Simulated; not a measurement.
**Magnetic state of CaCo2P2 from several starts**

Does CaCo2P2 prefer parallel or opposed moments?

Method: PBEsol; plane-wave spin-polarised DFT, collinear, default PAW files, self-consistent single point.

**What experiment says.**

“Physical Properties of Metallic Antiferromagnetic CaCo1.86As2 Single Crystals” (2014, arxiv:1402.6725) quotes from earlier work for CaCo2P2, ThCr2Si2-type (literature value): moment (ordered moment per Co, in ab plane) 0.32 ± 0.02 μB [Literature value cited for comparison].

## Step 1: The starting structure

Symmetry: I4/mmm, No. 139, tetragonal system. Conventional cell: a = 3.846 Å, b = 3.846 Å, c = 9.520 Å, α = 90.00°, β = 90.00°, γ = 90.00°. Nearest to Ca lie 10 P at 3.00 to 3.48 Å and 8 Co at 3.06 Å. Nearest to Co lie 4 P at 2.22 Å and 4 Co at 2.72 Å and 4 Ca at 3.06 Å. Nearest to P lie 4 Co at 2.22 Å and 5 P at 2.56 to 3.50 Å and 5 Ca at 3.00 to 3.48 Å. Farther neighbours are not listed.

## Step 2: Order 1, typed as ferro ++

A self-consistent run from these starting moments shows which magnetic state they lead to.

All moments start parallel, the simplest order.

Input file input.yaml:

```yaml
crystal:
  lattice:
    - [-1.922761238, 1.922761238, 4.7599417036]
    - [1.922761238, -1.922761238, 4.7599417036]
    - [1.922761238, 1.922761238, -4.7599417036]
  atoms:
    - { symbol: Ca, position: [0.0, 0.0, 0.0] }
    - { symbol: Co, position: [0.25, 0.75, 0.5], spin: 2.0 }
    - { symbol: Co, position: [0.75, 0.25, 0.5], spin: 2.0 }
    - { symbol: P, position: [0.6343299, 0.6343299, 0.0] }
    - { symbol: P, position: [0.3656701, 0.3656701, 0.0] }
magnetization:
  spin_polarized: true
kpoints:
  mp_grid: { grid: [14, 14, 14] }
hamiltonian:
  xc: pbesol
scf:
  occupations: { method: fermi_dirac, width: 0.1 }
checkpoint:
  write: ground.run
  compress: false
  write_wavefunctions: false
  write_every: 100000
```

Started as:

```console
> dft run input.yaml --threads 8 --pin off --max-ram 15360MiB --backend cpu --events-out ev --progress --plain --runs-dir out
```

Numbers of over 12 decimals in the logs are rounded to 6 here.

Log:

```text
basis.fft_grid_basis auto: the FFT boxes are laid along the combinations [[1, 0, 1], [0, 1, 1], [0, 0, 1]] of the cell's own vectors, 3.846, 3.846 and 5.482 Å long. The dense box has 27×27×40 points. Along the cell's own vectors, as sized, it would have 40×40×40, 2.19 times as many. Of the 16 symmetry operations that the crystal satisfies within crystal.symmetry.tolerance (time reversal apart; of a slab, those that k [...]
Engine: dft, x86_64-unknown-linux-gnu
Pseudopotentials: kind: paw
Pseudopotential: Ca, paw, valence charge 10, recommended cutoff 420 eV (normal), Ca.paw
Pseudopotential: Co, paw, valence charge 17, recommended cutoff 420 eV (normal), Co.paw
Pseudopotential: P, paw, valence charge 5, recommended cutoff 420 eV (normal), P.paw
Functional definition: PBEsol
  exchange = pbesol_x
  correlation = pbesol_c
Crystal: 5 atoms, lattice volume = 70.390 Å³
Basis set: ecut = 420 eV, 1371 PW (Γ), FFT grids on a1+a3, a2+a3, a3
Bands: 35, of which v1, the nominal top of the filled ones, is band 27 counted from 1 (26 counted from 0)
Symmetry: 16 space group operations
Space group: I4/mmm (ITA 139), of the structure as read, at distance tolerance 4.1e-5 Å
Magnetic group: BNS 139.531 (UNI 1191), of the structure as read, at distance tolerance 4.1e-5 Å
k-points: 244 of 2744
Non-local potential: Ca, projectors of the file, l = 0: 3, l = 1: 2, l = 2: 2
Non-local potential: Co, projectors of the file, l = 0: 3, l = 1: 2, l = 2: 3, l = 3: 1
Non-local potential: P, projectors of the file, l = 0: 2, l = 1: 2, l = 2: 2
PAW form: soft (Blöchl's): semilocal exchange-correlation on the pseudo side does not see the compensation charge
PAW frozen core: Ca, regenerated for the run's functional, and the local potential with it (the file was generated under x = pbe(κ = 0.804, μ = 0.219515), c = pbe(β = 0.066725))
PAW frozen core: Co, regenerated for the run's functional, and the local potential with it (the file was generated under x = pbe(κ = 0.804, μ = 0.219515), c = pbe(β = 0.066725))
PAW frozen core: P, regenerated for the run's functional, and the local potential with it (the file was generated under x = pbe(κ = 0.804, μ = 0.219515), c = pbe(β = 0.066725))
PAW one-centre angular grid: Ca, 110 points (default); XC on 64 Gauss nodes
PAW one-centre angular grid: Co, 590 points (default); XC on 64 Gauss nodes
PAW one-centre angular grid: P, 110 points (default); XC on 64 Gauss nodes
Initial density: superposition of atomic densities (chi_scale 0.1, normalization cell, long waves kept (reshape's long-wave potential 0.00 eV rms))
Starting moments: Σ|m| = 4 μB on 2 of 5 sites
Initial wavefunctions: pseudopotential atomic-orbital guess
Functional: x = pbesol(κ = 0.804, μ = 0.123457), c = pbesol(β = 0.046)
SCF iter   1: F=—  HF=-13468.296238 eV  |F-HF|=—  |Δ(HF+E_count)|=         —  Δρ=2.05e-1 (↑2.05e-1 ↓3.45e-2)  dr2=2.29e1  dr2_m=6.95e0  M=0.909 μB ∫|m|=1.389 μB  β_m=0.30  ethr=3.10e-3  ⟨swp⟩=7.6  Hψ=81974  notcnv=0  defer=2
Mixer restart at iter 1: flushing history
preconditioner: auto → Kerker (q_TF=auto, 2.610 Å⁻¹)  [metal: Δε(μ)=0.000 eV  Ē_g=10.042 eV  σ=0.100 eV  W_gap=0.00  n_scr=22 (ndim 8)  ℏωp=26.6 eV  f_vac=0.000  D(μ)=4.20/eV (n_scr^D=36)]
spin=Collinear: Kerker preconditioning applied to the charge; magnetization (m = ρ↑ − ρ↓) channel mixes plain (no charge-response kernel on spin).
SCF iter   2: F=—  HF=-13460.870757 eV  |F-HF|=—  |Δ(HF+E_count)|=    7.43e0  Δρ=6.19e-2 (↑5.44e-2 ↓6.19e-2)  dr2=7.44e-1  dr2_m=2.03e0  M=1.402 μB ∫|m|=1.668 μB  β_m=0.34  ethr=3.10e-3  ⟨swp⟩=3.1  Hψ=41296  notcnv=0  defer=60
SCF iter   3: F=—  HF=-13462.291512 eV  |F-HF|=—  |Δ(HF+E_count)|=    1.42e0  Δρ=4.82e-2 (↑3.33e-2 ↓4.82e-2)  dr2=3.49e-1  dr2_m=1.01e0  M=1.326 μB ∫|m|=1.544 μB  β_m=0.67  ethr=1.38e-3  ⟨swp⟩=2.1  Hψ=29914  notcnv=0  defer=363
SCF iter   4: F=—  HF=-13464.661969 eV  |F-HF|=—  |Δ(HF+E_count)|=    2.37e0  Δρ=2.98e-2 (↑1.55e-2 ↓2.98e-2)  dr2=1.49e0  dr2_m=3.41e-2  M=1.110 μB ∫|m|=1.216 μB  β_m=0.84  ethr=6.46e-4  ⟨swp⟩=3.0  Hψ=35748  notcnv=0  defer=363
SCF iter   5: F=—  HF=-13464.353831 eV  |F-HF|=—  |Δ(HF+E_count)|=   3.08e-1  Δρ=2.93e-2 (↑1.55e-2 ↓2.93e-2)  dr2=8.45e-1  dr2_m=3.46e-2  M=0.970 μB ∫|m|=1.042 μB  β_m=0.86  ethr=6.46e-4  ⟨swp⟩=3.2  Hψ=39450  notcnv=0  defer=456
SCF iter   6: F=—  HF=-13464.514556 eV  |F-HF|=—  |Δ(HF+E_count)|=   1.61e-1  Δρ=1.20e-2 (↑6.21e-3 ↓1.20e-2)  dr2=1.35e-1  dr2_m=5.98e-3  M=1.041 μB ∫|m|=1.127 μB  β_m=0.93  ethr=6.46e-4  ⟨swp⟩=2.0  Hψ=27882  notcnv=0  defer=470
SCF iter   7: F=—  HF=-13464.558062 eV  |F-HF|=—  |Δ(HF+E_count)|=   4.35e-2  Δρ=7.66e-4 (↑6.13e-4 ↓7.66e-4)  dr2=9.85e-4  dr2_m=2.12e-5  M=1.080 μB ∫|m|=1.175 μB  β_m=0.94  ethr=2.51e-4  ⟨swp⟩=2.0  Hψ=25482  notcnv=0  defer=466
SCF iter   8: F=—  HF=-13464.559912 eV  |F-HF|=—  |Δ(HF+E_count)|=   1.85e-3  Δρ=3.82e-4 (↑3.82e-4 ↓3.71e-4)  dr2=3.20e-4  dr2_m=7.76e-7  M=1.084 μB ∫|m|=1.181 μB  β_m=0.97  ethr=1.82e-6  ⟨swp⟩=2.0  Hψ=32622  notcnv=0  defer=462
SCF iter   9: F=—  HF=-13464.560028 eV  |F-HF|=—  |Δ(HF+E_count)|=   1.16e-4  Δρ=1.33e-4 (↑1.33e-4 ↓1.15e-4)  dr2=2.23e-5  dr2_m=8.69e-8  M=1.085 μB ∫|m|=1.182 μB  β_m=0.94  ethr=5.93e-7  ⟨swp⟩=2.0  Hψ=22182  notcnv=0  defer=463
SCF iter  10: F=—  HF=-13464.560026 eV  |F-HF|=—  |Δ(HF+E_count)|=   1.91e-6  Δρ=3.00e-5 (↑1.20e-5 ↓3.00e-5)  dr2=9.95e-7  dr2_m=1.42e-7  M=1.085 μB ∫|m|=1.182 μB  β_m=0.97  ethr=4.12e-8  ⟨swp⟩=2.0  Hψ=22099  notcnv=0  defer=463
SCF iter  11: F=—  HF=-13464.560026 eV  |F-HF|=—  |Δ(HF+E_count)|=   9.82e-8  Δρ=3.00e-6 (↑2.93e-6 ↓3.00e-6)  dr2=2.96e-8  dr2_m=7.59e-11  M=1.084 μB ∫|m|=1.182 μB  β_m=0.98  ethr=1.84e-9  ⟨swp⟩=2.0  Hψ=23100  notcnv=0  defer=463
SCF iter  12: F=-13464.560026 eV  HF=-13464.560026 eV  |F-HF|=3.20e-8  |Δ(HF+E_count)|=   6.53e-9  Δρ=4.14e-6 (↑3.18e-6 ↓4.14e-6)  dr2=3.81e-8  dr2_m=1.69e-10  M=1.084 μB ∫|m|=1.182 μB  ethr=5.49e-11  ⟨swp⟩=1.0  Hψ=43075  notcnv=0
SCF 1 converged in 12 iterations: F = -13464.560026 eV  dr2 = 3.81e-8
  greatest PAW one-centre occupation: 1.001 electrons in one spin orbital (limit 2), on the Co atom at site 2 (counted from 0), in its partial waves of l = 1
SCF converged after 12 iterations
Magnetization: 1.0844 μB (27.5422 up, 26.4578 down)
Absolute magnetization: 1.1823 μB (∫|ρ↑−ρ↓|, with the PAW one-centre terms)
Spin contamination: 0.0310 ħ² per cell (⟨S²⟩ above its minimum at these occupations)
Per-site moments (μB) at R_I (Å): [(0.00674054, 1.239517), (0.526962, 0.914000), (0.526962, 0.914000), (0.00607954, 0.914000), (0.00607954, 0.914000)]
Free energy (F): -13464.560026 eV
Harris-Foulkes:  -13464.560026 eV  (|F-HF|=3.20e-8)
Internal energy: -13464.462748 eV  (E = F + TS)
E sigma→0 (E₀):  -13464.511387 eV
Entropy (-TS):   -0.097279 eV (-19.456 meV/atom)
Fermi energy:    13.563731 eV
--- Per-component energies (eV) ---
  E_band       = -676.566886
  E_kinetic    = 1341.151223
  E_local      = -8737.856142  (includes V_loc(G=0)·N_el)
  E_nonlocal   = 1047.779603
  E_hartree    = 3721.754654
  E_xc         = -579.127827
  E_vxc        = -708.514149  (∫ρ·V_xc dr)
  E_paw        = -4914.657905  (= ΣΔE_a)
  E_vpaw       = -1062.659117  (= ΣTr[D̂ρ^β])
  E_aug_tail   = 0.000116  (compensation charges beyond the density's cutoff)
  E_ewald      = -5344.094295
  E_core_change = 0.587825  (= ΣΔE_core)
  E_smearing   = -0.097279  (= −TS)
  E_closure    = 0.000000  (closes the sum)
  Σ components = -13464.560026   (vs F -13464.560026, Δ=0.00e0)
```

The job ended after 18 s (8 threads of Intel Xeon at 2.70GHz, shared host; peak memory 1.1 GiB; 1.9 min of CPU time).

Reading the cycles: dr2 is the Hartree energy of the density residual (eV), the measure of convergence; HF is the Harris–Foulkes estimate of the energy, which meets the free energy F at convergence.

Site moment by atom:

```tsv
atom	site moment (μB)
Ca1	0.007
Co2	0.527
Co3	0.527
P4	0.006
P5	0.006
```

The run ends ferromagnetic, with moments up to 0.527 μB.

## Step 3: Order 2, typed as antiferro +−

Now an order with opposed moments, at the same cutoff and smearing.

input.yaml, as its differences from that of step 2:

```diff
@@ -8,3 +8,3 @@
     - { symbol: Co, position: [0.25, 0.75, 0.5], spin: 2.0 }
-    - { symbol: Co, position: [0.75, 0.25, 0.5], spin: 2.0 }
+    - { symbol: Co, position: [0.75, 0.25, 0.5], spin: -2.0 }
     - { symbol: P, position: [0.6343299, 0.6343299, 0.0] }
```

Log:

```text
[...]
Crystal: 5 atoms, lattice volume = 70.390 Å³
Basis set: ecut = 420 eV, 1371 PW (Γ), FFT grids on a1+a3, a2+a3, a3
Bands: 35, of which v1, the nominal top of the filled ones, is band 27 counted from 1 (26 counted from 0)
Symmetry: 8 space group operations
[...]
k-points: 244 of 2744 (time reversal used)
[...]
Starting moments: Σ|m| = 4 μB on 2 of 5 sites
Starting magnetic order: antiferromagnet; an inversion exchanges its spin sublattices: spin-degenerate at every k-point
[...]
SCF iter   1: F=—  HF=-13468.314463 eV  |F-HF|=—  |Δ(HF+E_count)|=         —  Δρ=1.47e-1 (↑1.47e-1 ↓1.47e-1)  dr2=2.39e1  dr2_m=6.78e0  M=0.000 μB ∫|m|=1.337 μB  β_m=0.30  ethr=3.10e-3  ⟨swp⟩=7.6  Hψ=82927  notcnv=0  defer=23
[...]
SCF iter  19: F=-13464.560026 eV  HF=-13464.560026 eV  |F-HF|=1.67e-8  |Δ(HF+E_count)|=  9.17e-10  Δρ=3.33e-6 (↑2.27e-6 ↓3.33e-6)  dr2=1.82e-8  dr2_m=2.30e-10  M=1.084 μB ∫|m|=1.182 μB  ethr=2.32e-12  ⟨swp⟩=1.0  Hψ=46315  notcnv=0
SCF 1 converged in 19 iterations: F = -13464.560026 eV  dr2 = 1.82e-8
[...]
at 1 of the mixer's solves, the last at iteration 8, it left a direction of its history that read negative out of its fit and stepped the other way along it
WARN: the starting moments were not kept: 1 of 2 ended reversed and 1 kept their direction, counting a site from 0.1 of the cell's largest site moment. The largest reversed, site 2 (counted from 0, in the order of the report's site_moments_mub), started with -2.0 μB and closes at +5.3e-1 μB in its sphere. The starting moments cancel, and the net magnetisation is 1.1e0 μB in size, over 0.1 of its absolute magnetisatio [...]
SCF converged after 19 iterations
Magnetization: 1.0844 μB (27.5422 up, 26.4578 down)
Absolute magnetization: 1.1823 μB (∫|ρ↑−ρ↓|, with the PAW one-centre terms)
[...]
Per-site moments (μB) at R_I (Å): [(0.00674087, 1.239517), (0.526957, 0.914000), (0.526967, 0.914000), (0.00608, 0.914000), (0.00608, 0.914000)]
Free energy (F): -13464.560026 eV
[...]
Internal energy: -13464.462748 eV  (E = F + TS)
E sigma→0 (E₀):  -13464.511387 eV
Entropy (-TS):   -0.097279 eV (-19.456 meV/atom)
Fermi energy:    13.563681 eV
[...]
```

Run time: 38 s. Hardware: 8 threads; peak memory 1.1 GiB; 4.1 min of CPU time.

Site moment by atom:

```tsv
atom	site moment (μB)
Ca1	0.007
Co2	0.527
Co3	0.527
P4	0.006
P5	0.006
```

The run ends ferromagnetic, with moments up to 0.527 μB; some typed moments turned over.

## Step 4: Start 3: antiferro q=(0,0,1/2) +−+−

Wavevectors q are in fractions of the reciprocal vectors of the first cell as typed.

This order needs a doubled cell of 10 atoms.

input.yaml, the sections that differ from step 3:

```yaml
crystal:
  lattice:
    - [-1.922761238, 1.922761238, 4.7599417036]
    - [1.922761238, -1.922761238, 4.7599417036]
    - [3.845522476, 3.845522476, -9.5198834072]
  atoms:
    - { symbol: Ca, position: [0.0, 0.0, 0.0] }
    - { symbol: Ca, position: [0.0, 0.0, 0.5] }
    - { symbol: Co, position: [0.25, 0.75, 0.25], spin: 2.0 }
    - { symbol: Co, position: [0.25, 0.75, 0.75], spin: -2.0 }
    - { symbol: Co, position: [0.75, 0.25, 0.25], spin: 2.0 }
    - { symbol: Co, position: [0.75, 0.25, 0.75], spin: -2.0 }
    - { symbol: P, position: [0.6343299, 0.6343299, 0.0] }
    - { symbol: P, position: [0.6343299, 0.6343299, 0.5] }
    - { symbol: P, position: [0.3656701, 0.3656701, 0.0] }
    - { symbol: P, position: [0.3656701, 0.3656701, 0.5] }
kpoints:
  mp_grid: { grid: [14, 14, 7] }
# magnetization, hamiltonian, scf, checkpoint: as in step 3
```

Log:

```text
basis.fft_grid_basis auto: the FFT boxes are laid along the combinations [[1, 1, 1], [0, 1, 0], [-1, 1, 0]] of the cell's own vectors, 5.438, 5.482 and 5.438 Å long. The dense box has 40×40×40 points. Along the cell's own vectors, as sized, it would have 40×40×75, 1.88 times as many. basis.fft_grid_basis: typed keeps the cell's own vectors: state it where this run's energies or levels are differenced outside the engine with another run's, or held beside a run that keeps those vectors.
Engine: dft, x86_64-unknown-linux-gnu
Pseudopotentials: kind: paw
[...]
spin=Collinear: Kerker preconditioning applied to the charge; magnetization (m = ρ↑ − ρ↓) channel mixes plain (no charge-response kernel on spin).
[...]
SCF 2 converged in 8 iterations: F = -26929.120059 eV  dr2 = 1.13e-9
Symmetry: 4 space group operations
k-points: 228 of 1372 (time reversal used)
the translation (0, 0, 0.5) carries every atom to within crystal.symmetry.tolerance of an atom of its element with the starting moment reversed, but both spin channels are solved: the run starts from a saved state that isn't shown to keep it, or this solve from the single point that its walk made first
```

It took 7.9 min on 8 threads; peak memory 13 GiB.

The run was cut off at the time limit after its SCF loop had closed; no result of it is taken.

## Step 5: Run 4 (antiferro q=(0,1/2,0) +−+−)

A self-consistent run from these starting moments shows which magnetic state they lead to.

The cell is doubled to 10 atoms to hold this order.

input.yaml, the sections that differ from step 4:

```yaml
crystal:
  lattice:
    - [-1.922761238, 1.922761238, 4.7599417036]
    - [3.845522476, -3.845522476, 9.5198834072]
    - [1.922761238, 1.922761238, -4.7599417036]
  atoms:
    - { symbol: Ca, position: [0.0, 0.0, 0.0] }
    - { symbol: Ca, position: [0.0, 0.5, 0.0] }
    - { symbol: Co, position: [0.25, 0.375, 0.5], spin: 2.0 }
    - { symbol: Co, position: [0.25, 0.875, 0.5], spin: -2.0 }
    - { symbol: Co, position: [0.75, 0.125, 0.5], spin: 2.0 }
    - { symbol: Co, position: [0.75, 0.625, 0.5], spin: -2.0 }
    - { symbol: P, position: [0.6343299, 0.31716495, 0.0] }
    - { symbol: P, position: [0.6343299, 0.81716495, 0.0] }
    - { symbol: P, position: [0.3656701, 0.18283505, 0.0] }
    - { symbol: P, position: [0.3656701, 0.68283505, 0.0] }
kpoints:
  mp_grid: { grid: [14, 7, 14] }
# magnetization, hamiltonian, scf, checkpoint: as in step 4
```

Log:

```text
[...]
Crystal: 10 atoms, lattice volume = 140.780 Å³
Basis set: ecut = 420 eV, 2755 PW (Γ), FFT grids on a1+a3, a2+2a3, a3
Bands: 70, of which v1, the nominal top of the filled ones, is band 54 counted from 1 (53 counted from 0)
Symmetry: 4 space group operations
[...]
k-points: 372 of 1372
[...]
Starting moments: Σ|m| = 8 μB on 4 of 10 sites
[...]
k-point 0 ↑: bands = [... 50 lower, 12.6323, 12.6323, 13.2456, 13.7435, 14.1060, 14.5572, 15.0083, 15.0083, ... 12 higher]
  k-point 1 ↑: bands = [... 50 lower, 12.5233, 12.5770, 13.3481, 13.6352, 13.8219, 14.3652, 14.7162, 14.9252, ... 12 higher]
  k-point 2 ↑: bands = [... 50 lower, 12.4332, 12.5750, 13.4359, 13.4573, 13.4823, 14.0398, 14.2621, 14.5249, ... 12 higher]
  k-point 371 ↓: bands = [... 50 lower, 13.1791, 13.4684, 13.5277, 13.6224, 14.6204, 14.8501, 15.4260, 15.5911, ... 12 higher]
[key lines of the parts left out:]
SCF converged after 15 iterations
Magnetization: 0.0000 μB (54.0000 up, 54.0000 down)
Free energy (F): -26929.057358 eV
Fermi energy:    13.584969 eV
```

Run time: 5 min. Hardware: 8 threads; peak memory 6.3 GiB; 36 min of CPU time.

The run ends non-magnetic by the rule used here (no moment over 0.15 μB; the largest is 0.000), 6.27 meV an atom above the first run in free energy.

(Part 1 of 2 ends here.)

[Logs and program files are shortened in this print: banners, set-up blocks, solver, clock and traceback lines can be left out without a mark of their own.]

[Logs are printed without paths, hosts, clocks, repeated set-up lines and the standing remarks that a program may print on its own settings, such as how far it seeks lower states.]

[Hosts, paths, dates, database ids (printed as entryN), source tags and the programs' standing remarks are cut or masked in the printed files.]

[Where a cell is said to come from a database of computed structures, the database is the Materials Project.]
